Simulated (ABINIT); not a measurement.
# Rb3Sb (Fm-3m): G0W0 with ABINIT, start to end, part 2 of 3

Wanted: ground state, empty states, screening and self-energy for Rb3Sb (Fm-3m).

ABINIT 10.8.3; LDA and many-body steps on it, plane waves. Known limits of the many-body steps: not at the basis limit; screening runs away on this mesh; no spin-orbit coupling; coarse k mesh.

So far. Step 2 (Ground state): The gap is indirect, with the least direct gap 0.17 eV higher.

### 3. Bands along the symmetry lines

Level of this step: DFT, LDA, plane waves, norm-conserving pseudopotentials (ABINIT).

Levels along a band path, at the cheap level, show where the edges lie and whether the meshes to come will hold them.

run.abi reads:

```
acell 3*1.0 Angstrom
rprim 
  0.000000000000 4.431586290100 4.431586290100
  4.431586290100 0.000000000000 4.431586290100
  4.431586290100 4.431586290100 0.000000000000
ntypat 2
znucl 37 51
natom 4
typat 1 1 1 2
xred 
  0.000000000000 0.000000000000 0.000000000000
  0.750000000000 0.750000000000 0.750000000000
  0.250000000000 0.250000000000 0.250000000000
  0.500000000000 0.500000000000 0.500000000000
pp_dirpath "pseudos"
pseudos "Rb.upf, Sb.upf"
ecut 40
iscf -2
irdden 1
kptopt 0
nkpt 50
kpt 
  0.00000000 0.00000000 0.00000000
  0.06250000 0.00000000 0.06250000
  0.12500000 0.00000000 0.12500000
  0.18750000 0.00000000 0.18750000
  0.25000000 0.00000000 0.25000000
  0.31250000 0.00000000 0.31250000
  0.37500000 0.00000000 0.37500000
  0.43750000 0.00000000 0.43750000
  0.50000000 0.00000000 0.50000000
  0.51562500 0.03125000 0.51562500
  0.53125000 0.06250000 0.53125000
  0.54687500 0.09375000 0.54687500
  0.56250000 0.12500000 0.56250000
  0.57812500 0.15625000 0.57812500
  0.59375000 0.18750000 0.59375000
  0.60937500 0.21875000 0.60937500
  0.62500000 0.25000000 0.62500000
  0.37500000 0.37500000 0.75000000
  0.32812500 0.32812500 0.65625000
  0.28125000 0.28125000 0.56250000
  0.23437500 0.23437500 0.46875000
  0.18750000 0.18750000 0.37500000
  0.14062500 0.14062500 0.28125000
  0.09375000 0.09375000 0.18750000
  0.04687500 0.04687500 0.09375000
  0.00000000 0.00000000 0.00000000
  0.06250000 0.06250000 0.06250000
  0.12500000 0.12500000 0.12500000
  0.18750000 0.18750000 0.18750000
  0.25000000 0.25000000 0.25000000
  0.31250000 0.31250000 0.31250000
  0.37500000 0.37500000 0.37500000
  0.43750000 0.43750000 0.43750000
  0.50000000 0.50000000 0.50000000
  0.50000000 0.46875000 0.53125000
  0.50000000 0.43750000 0.56250000
  0.50000000 0.40625000 0.59375000
  0.50000000 0.37500000 0.62500000
  0.50000000 0.34375000 0.65625000
  0.50000000 0.31250000 0.68750000
  0.50000000 0.28125000 0.71875000
  0.50000000 0.25000000 0.75000000
  0.50000000 0.21875000 0.71875000
  0.50000000 0.18750000 0.68750000
  0.50000000 0.15625000 0.65625000
  0.50000000 0.12500000 0.62500000
  0.50000000 0.09375000 0.59375000
  0.50000000 0.06250000 0.56250000
  0.50000000 0.03125000 0.53125000
  0.50000000 0.00000000 0.50000000
istwfk *1
nband 32
nbdbuf 2
tolwfr 1e-08
nstep 40
prtwf 0
prtvol 0
indata_prefix "in"
outdata_prefix "out"
tmpdata_prefix "tmp"
```

Command:

```
$ OMP_NUM_THREADS=1 mpirun -n 8 abinit run.abi > log
```

Numbers of over 12 decimals in the logs are rounded to 6 here.

What it wrote:

```text
.Version 10.8.3 of ABINIT. v10.8.2 released Aug 2026.

 Symmetries : space group Fm -3 m (#225); Bravais cF (face-center cubic)
[... echo of the input left out ...]
== DATASET  1 ==================================================================
-   mpi_nproc: 8, omp_nthreads: 1 (-1 if OMP is not activated)

--- !DatasetInfo
iteration_state: {dtset: 1, }
dimensions: {natom: 4, nkpt: 50, mband: 32, nsppol: 1, nspinor: 1, nspden: 1, mpw: 14232, }
cutoff_energies: {ecut:  40.0, pawecutdg:  -1.0, }
electrons: {nelect:   5.00000000E+01, charge:   0.00000000E+00, occopt:   1.00000000E+00, tsmear:   1.00000000E-02, }

 Real(R)+Recip(G) space primitive vectors, cartesian coordinates (Bohr,Bohr^-1):
 R(1)=  0.0000000  8.3744844  8.3744844  G(1)= -0.0597052  0.0597052  0.0597052
 R(2)=  8.3744844  0.0000000  8.3744844  G(2)=  0.0597052 -0.0597052  0.0597052
 R(3)=  8.3744844  8.3744844  0.0000000  G(3)=  0.0597052  0.0597052 -0.0597052
 Unit cell volume ucvol=  1.1746385E+03 bohr^3
 Angles (23,13,12)=  6.00000000E+01  6.00000000E+01  6.00000000E+01 degrees

 getcut: wavevector=  0.0000  0.0000  0.0000  ngfft=  72  72  72
         ecut(hartree)=     40.000   => boxcut(ratio)=   2.13533

--- Pseudopotential description ------------------------------------------------
- Rb Generated using ONCVPSP code by D. R. Hamann
- 37.00000   9.00000  180309                  znucl, zion, pspdat
12 -1012 2 -1 2226                            pspcod,pspxc,lmax,lloc,mmax
     nproj     2     2     2
  pspatm : epsatm=   34.43095479
         --- l  ekb(1:nproj) -->
             0    9.016699   -0.508289
             1    3.217695   -0.387021
             2    1.152608   -1.054299
 pspatm: atomic psp has been read  and splines computed

- Sb Generated using ONCVPSP code by D. R. Hamann
- 51.00000  23.00000  180309                  znucl, zion, pspdat
12 -1012 2 -1 1416                            pspcod,pspxc,lmax,lloc,mmax
     nproj     2     2     2
  pspatm : epsatm=   28.31692806
         --- l  ekb(1:nproj) -->
[...]
pspatm: atomic psp has been read  and splines computed

--------------------------------------------------------------------------------

================================================================================
 prteigrs : about to open file out_EIG
 Non-SCF case, kpt    1 (  0.00000  0.00000  0.00000), residuals and eigenvalues=
  2.62E-09  3.06E-09  4.11E-09  8.96E-09  3.77E-09  2.12E-09  2.75E-09  2.19E-09
  4.95E-09  8.85E-09  4.65E-09  4.45E-09  4.06E-09  7.04E-09  9.12E-09  3.91E-09
  6.08E-09  9.23E-09  2.41E-09  5.96E-09  9.63E-09  1.33E-09  2.30E-09  2.70E-09
[...]
-5.1344E+00 -3.4109E+00 -3.4109E+00 -3.4109E+00 -9.6369E-01 -9.2884E-01
 -9.2808E-01 -9.0954E-01 -9.0954E-01 -9.0954E-01 -9.0940E-01 -9.0940E-01
 -3.8081E-01 -3.8081E-01 -3.8081E-01 -3.4861E-01 -3.4861E-01 -3.4861E-01
[...]
2.0943E-01  2.5581E-01
[...]
Non-SCF case, kpt   49 (  0.50000  0.03125  0.53125), residuals and eigenvalues=
[...]
2.2437E-01  2.2736E-01
 Non-SCF case, kpt   50 (  0.50000  0.00000  0.50000), residuals and eigenvalues=
[...]
-3.4235E-01 -3.4235E-01 -3.4161E-01 -1.8292E-01  4.1408E-02  7.8590E-02
  7.8590E-02  1.2777E-01  1.3730E-01  2.1404E-01  2.1522E-01  2.2322E-01
  2.2322E-01  2.2764E-01

--- !ResultsGS
iteration_state: {dtset: 1, }
comment   : Summary of ground state results
lattice_vectors:
- [  0.0000000,   8.3744844,   8.3744844, ]
- [  8.3744844,   0.0000000,   8.3744844, ]
- [  8.3744844,   8.3744844,   0.0000000, ]
lattice_lengths: [  11.84331,   11.84331,   11.84331, ]
lattice_angles: [ 60.000,  60.000,  60.000, ] # degrees, (23, 13, 12)
lattice_volume:   1.1746385E+03
convergence: {deltae:  0.000E+00, res2:  0.000E+00, residm:  9.999E-09, diffor:  0.000E+00, }
etotal    :  -3.34186795E+02
entropy   :   0.00000000E+00
fermie    :   7.85903924E-02
cartesian_stress_tensor: null
pressure_GPa: null
xred      :
- [  0.0000E+00,   0.0000E+00,   0.0000E+00, Rb]
- [  7.5000E-01,   7.5000E-01,   7.5000E-01, Rb]
- [  2.5000E-01,   2.5000E-01,   2.5000E-01, Rb]
- [  5.0000E-01,   5.0000E-01,   5.0000E-01, Sb]
cartesian_forces: null
force_length_stats: {min: null, max: null, mean: null, }

 Integrated electronic density in atomic spheres:
 ------------------------------------------------
 Atom  Sphere_radius  Integrated_density
[...]
================================================================================

 ----iterations are completed or convergence reached----

 Mean square residual over all n,k,spin=   52.845E-10; max=  99.985E-10
 reduced coordinates (array xred) for    4 atoms
[...]
0.250000000000      0.250000000000      0.250000000000
       0.500000000000      0.500000000000      0.500000000000

 cartesian coordinates (angstrom) at end:
    1      0.000000     0.000000     0.000000
    2      6.647379     6.647379     6.647379
    3      2.215793     2.215793     2.215793
    4      4.431586     4.431586     4.431586
 length scales=  1.889726125908  1.889726125908  1.889726125908 bohr
              =  1.000000000000  1.000000000000  1.000000000000 angstroms
 prteigrs : about to open file out_EIG
 Eigenvalues (hartree) for nkpt=  50  k points:
 kpt#   1, nband= 32, wtk=  1.00000, kpt=  0.0000  0.0000  0.0000 (reduced coord)
[...]
kpt#   2, nband= 32, wtk=  1.00000, kpt=  0.0625  0.0000  0.0625 (reduced coord)
[...]
kpt#   3, nband= 32, wtk=  1.00000, kpt=  0.1250  0.0000  0.1250 (reduced coord)
[...]
kpt#  49, nband= 32, wtk=  1.00000, kpt=  0.5000  0.0313  0.5313 (reduced coord)
[...]
kpt#  50, nband= 32, wtk=  1.00000, kpt=  0.5000  0.0000  0.5000 (reduced coord)
[...]
-0.34540   -0.34540   -0.34235   -0.34235   -0.34161   -0.18292    0.04141    0.07859
   0.07859    0.12777    0.13730    0.21404    0.21522    0.22322    0.22322    0.22764

== END DATASET(S) ==============================================================
================================================================================

 -outvars: echo values of variables after computation  --------
            nband          32
             nkpt          50
          spgroup         225
 [... the other variables as echoed above ...]

 Calculation completed.
```

The job ended after 79 s (8 MPI ranks of Arm Neoverse V2, shared host; peak memory 1.1 GiB; 11 min of CPU time).

Numbers from this step:

```yaml
gap: 0.2743 eV
k_of_the_valence_top: 0.5, 0, 0.5
k_of_the_conduction_bottom: 0, 0, 0
least_direct_gap: 0.4400 eV
```

The gap is 0.274 eV, as in the run before at this level.

Electronic bands along the path, in eV, zero at the top of the highest filled band:

```
    point  band 22  band 23  band 24  band 25  band 26  band 27  band 28  band 29
        Γ    -7.32    -0.17    -0.17    -0.17     0.27     2.17     2.17     3.52
  halfway    -7.20    -1.05    -0.08    -0.08     1.68     2.40     2.60     2.78
        X    -7.12    -1.01     0.00     0.00     1.34     1.60     3.69     3.72
  halfway    -7.12    -0.96    -0.16    -0.03     1.41     1.80     3.60     3.73
        U    -7.12    -0.81    -0.48    -0.10     1.61     2.24     3.48     3.81
jump to K    -7.12    -0.81    -0.48    -0.10     1.61     2.24     3.48     3.81
  halfway    -7.19    -0.97    -0.25    -0.19     1.91     2.67     2.83     2.96
        Γ    -7.32    -0.17    -0.17    -0.17     0.27     2.17     2.17     3.52
  halfway    -7.22    -0.92    -0.21    -0.21     1.65     2.65     2.65     3.05
        L    -7.14    -1.13    -0.23    -0.23     2.31     2.85     3.34     3.34
  halfway    -7.13    -0.92    -0.44    -0.18     2.05     2.59     3.15     3.39
        W    -7.11    -0.62    -0.62    -0.19     1.58     2.77     2.77     3.67
  halfway    -7.11    -0.91    -0.23    -0.10     1.47     1.98     3.48     3.73
        X    -7.12    -1.01     0.00     0.00     1.34     1.60     3.69     3.72
```

The electronic bands as a text plot (rows in eV, shown from -8.0 to 3.4 only):

```
    3.2 |  ++     +         +++++++++    +++++++++++++++   ++
    2.7 |    +++++         ++++++++        ++++  +++++++++++
    2.2 |+++++++++       ++ ++++   ++++++++    ++++++++     ++
    1.7 |     ++++++++++++++    +++         +++        ++++++ +++
    1.3 |    +     ++++++          ++      +                 ++++
    0.8 |  ++                        +   ++
    0.3 |++                           +++
   -0.2 |********************************************************
   -0.6 |  **            *****   ****    ***          *******
   -1.1 |    ************     ***           ***********      ****
   -1.6 |
   -2.1 |
   -2.5 |
   -3.0 |
   -3.5 |
   -4.0 |
   -4.4 |
   -4.9 |
   -5.4 |
   -5.9 |
   -6.3 |
   -6.8 |
   -7.3 |********************************************************
   -7.8 |
         Γ           X  U|K            Γ         L        W     X
```

### 4. Empty states on the mesh, 2×2×2 mesh, 154 bands

The sums over transitions need many empty states on a uniform mesh; this step solves for them.

run.abi reads:

```
acell 3*1.0 Angstrom
rprim 
  0.000000000000 4.431586290100 4.431586290100
  4.431586290100 0.000000000000 4.431586290100
  4.431586290100 4.431586290100 0.000000000000
ntypat 2
znucl 37 51
natom 4
typat 1 1 1 2
xred 
  0.000000000000 0.000000000000 0.000000000000
  0.750000000000 0.750000000000 0.750000000000
  0.250000000000 0.250000000000 0.250000000000
  0.500000000000 0.500000000000 0.500000000000
pp_dirpath "pseudos"
pseudos "Rb.upf, Sb.upf"
ecut 40
ngkpt 2 2 2
nshiftk 1
shiftk 0 0 0
kptopt 1
chksymbreak 0
iscf -2
irdden 1
istwfk *1
nband 154
nbdbuf 14
tolwfr 1e-09
nstep 60
prtvol 0
indata_prefix "in"
outdata_prefix "out"
tmpdata_prefix "tmp"
```

What it wrote:

```text
.Version 10.8.3 of ABINIT. v10.8.2 released Aug 2026.

 Symmetries : space group Fm -3 m (#225); Bravais cF (face-center cubic)
[... echo of the input left out ...]
== DATASET  1 ==================================================================
-   mpi_nproc: 8, omp_nthreads: 1 (-1 if OMP is not activated)
-    --> not optimal distribution: autoparal keyword recommended in input file <--

--- !DatasetInfo
iteration_state: {dtset: 1, }
dimensions: {natom: 4, nkpt: 3, mband: 154, nsppol: 1, nspinor: 1, nspden: 1, mpw: 14211, }
cutoff_energies: {ecut:  40.0, pawecutdg:  -1.0, }
electrons: {nelect:   5.00000000E+01, charge:   0.00000000E+00, occopt:   1.00000000E+00, tsmear:   1.00000000E-02, }

 Real(R)+Recip(G) space primitive vectors, cartesian coordinates (Bohr,Bohr^-1):
 R(1)=  0.0000000  8.3744844  8.3744844  G(1)= -0.0597052  0.0597052  0.0597052
 R(2)=  8.3744844  0.0000000  8.3744844  G(2)=  0.0597052 -0.0597052  0.0597052
 R(3)=  8.3744844  8.3744844  0.0000000  G(3)=  0.0597052  0.0597052 -0.0597052
 Unit cell volume ucvol=  1.1746385E+03 bohr^3
 Angles (23,13,12)=  6.00000000E+01  6.00000000E+01  6.00000000E+01 degrees

 getcut: wavevector=  0.0000  0.0000  0.0000  ngfft=  72  72  72
         ecut(hartree)=     40.000   => boxcut(ratio)=   2.13533

--- Pseudopotential description ------------------------------------------------
- Rb Generated using ONCVPSP code by D. R. Hamann
- 37.00000   9.00000  180309                  znucl, zion, pspdat
12 -1012 2 -1 2226                            pspcod,pspxc,lmax,lloc,mmax
     nproj     2     2     2
  pspatm : epsatm=   34.43095479
         --- l  ekb(1:nproj) -->
             0    9.016699   -0.508289
             1    3.217695   -0.387021
             2    1.152608   -1.054299
 pspatm: atomic psp has been read  and splines computed

- Sb Generated using ONCVPSP code by D. R. Hamann
- 51.00000  23.00000  180309                  znucl, zion, pspdat
12 -1012 2 -1 1416                            pspcod,pspxc,lmax,lloc,mmax
     nproj     2     2     2
  pspatm : epsatm=   28.31692806
         --- l  ekb(1:nproj) -->
[...]
pspatm: atomic psp has been read  and splines computed

--------------------------------------------------------------------------------

================================================================================
 prteigrs : about to open file out_EIG
 Non-SCF case, kpt    1 (  0.00000  0.00000  0.00000), residuals and eigenvalues=
  6.11E-10  2.19E-10  3.28E-10  4.20E-10  5.83E-10  4.33E-10  3.20E-10  8.87E-11
  1.37E-10  1.75E-10  1.97E-10  1.63E-10  1.60E-10  5.41E-10  5.51E-10  1.78E-10
  7.89E-10  9.16E-10  1.39E-10  2.22E-10  6.84E-10  4.06E-10  1.50E-10  3.72E-10
[...]
1.02E-04  1.12E-04
 -5.1344E+00 -3.4109E+00 -3.4109E+00 -3.4109E+00 -9.6369E-01 -9.2884E-01
 -9.2808E-01 -9.0954E-01 -9.0954E-01 -9.0954E-01 -9.0940E-01 -9.0940E-01
 -3.8081E-01 -3.8081E-01 -3.8081E-01 -3.4861E-01 -3.4861E-01 -3.4861E-01
[...]
1.4551E+00  1.4551E+00  1.4560E+00  1.4560E+00  1.4560E+00  1.4956E+00
  1.4956E+00  1.4956E+00  1.5418E+00  1.5418E+00  1.5419E+00  1.5512E+00
  1.5513E+00  1.5516E+00  1.5676E+00  1.5689E+00
 prteigrs : prtvol=0 or 1, do not print more k-points.

--- !ResultsGS
iteration_state: {dtset: 1, }
comment   : Summary of ground state results
lattice_vectors:
- [  0.0000000,   8.3744844,   8.3744844, ]
- [  8.3744844,   0.0000000,   8.3744844, ]
- [  8.3744844,   8.3744844,   0.0000000, ]
lattice_lengths: [  11.84331,   11.84331,   11.84331, ]
lattice_angles: [ 60.000,  60.000,  60.000, ] # degrees, (23, 13, 12)
lattice_volume:   1.1746385E+03
convergence: {deltae:  0.000E+00, res2:  0.000E+00, residm:  9.976E-10, diffor:  0.000E+00, }
etotal    :  -3.34186795E+02
entropy   :   0.00000000E+00
fermie    :   7.85903924E-02
cartesian_stress_tensor: null
pressure_GPa: null
xred      :
- [  0.0000E+00,   0.0000E+00,   0.0000E+00, Rb]
- [  7.5000E-01,   7.5000E-01,   7.5000E-01, Rb]
- [  2.5000E-01,   2.5000E-01,   2.5000E-01, Rb]
- [  5.0000E-01,   5.0000E-01,   5.0000E-01, Sb]
cartesian_forces: null
force_length_stats: {min: null, max: null, mean: null, }

 Integrated electronic density in atomic spheres:
 ------------------------------------------------
 Atom  Sphere_radius  Integrated_density
[...]
================================================================================

 ----iterations are completed or convergence reached----

 Mean square residual over all n,k,spin=   43.910E-11; max=  99.756E-11
 reduced coordinates (array xred) for    4 atoms
[...]
0.250000000000      0.250000000000      0.250000000000
       0.500000000000      0.500000000000      0.500000000000

 cartesian coordinates (angstrom) at end:
    1      0.000000     0.000000     0.000000
    2      6.647379     6.647379     6.647379
    3      2.215793     2.215793     2.215793
    4      4.431586     4.431586     4.431586
 length scales=  1.889726125908  1.889726125908  1.889726125908 bohr
              =  1.000000000000  1.000000000000  1.000000000000 angstroms
 prteigrs : about to open file out_EIG
 Eigenvalues (hartree) for nkpt=   3  k points:
 kpt#   1, nband=154, wtk=  0.12500, kpt=  0.0000  0.0000  0.0000 (reduced coord)
[...]
1.45470    1.45509    1.45509    1.45509    1.45601    1.45601    1.45601    1.49557
   1.49557    1.49557    1.54177    1.54180    1.54190    1.55121    1.55129    1.55164
   1.56763    1.56886
 prteigrs : prtvol=0 or 1, do not print more k-points.

== END DATASET(S) ==============================================================
================================================================================

 -outvars: echo values of variables after computation  --------
            nband         154
             nkpt           3
          spgroup         225
 [... the other variables as echoed above ...]

 Calculation completed.
```

The job ended after 73 s (8 MPI ranks; peak memory 0.8 GiB; 9.8 min of CPU time).

Numbers from this step:

- gap: 0.2743 eV
- k of the valence top: 0.5, 0.5, 0
- k of the conduction bottom: 0, 0, 0
- least direct gap: 0.4400 eV
- k points computed: 3
- lowest point of the top converged band, above the valence top: 37.46 eV

On this mesh the gap is 0.274 eV.

[end of part 2 of 3]

[Paths, hosts, dates, memory and timing lines, banners, echoed tables and standing remarks are left out of the program output.]

[Logs are printed without paths, hosts, clocks, repeated set-up lines and the standing remarks that a program may print on its own settings, such as how far it seeks lower states.]

[Runs of the session that timed out or met a known fault of the program may be left out.]

[Hosts, paths, dates, database ids (printed as entryN), source tags and the programs' standing remarks are cut or masked in the printed files.]

[G0W0 gaps are taken among the corrected bands and points alone; a level outside them can change the order at an edge.]

[Where the unnamed code stands beside ABINIT at settings called matched, ABINIT's density can come from a denser mesh and the files from another edition; pairs whose starting gaps differed by over 0.03 eV were left out, so agreement reads better than it is.]
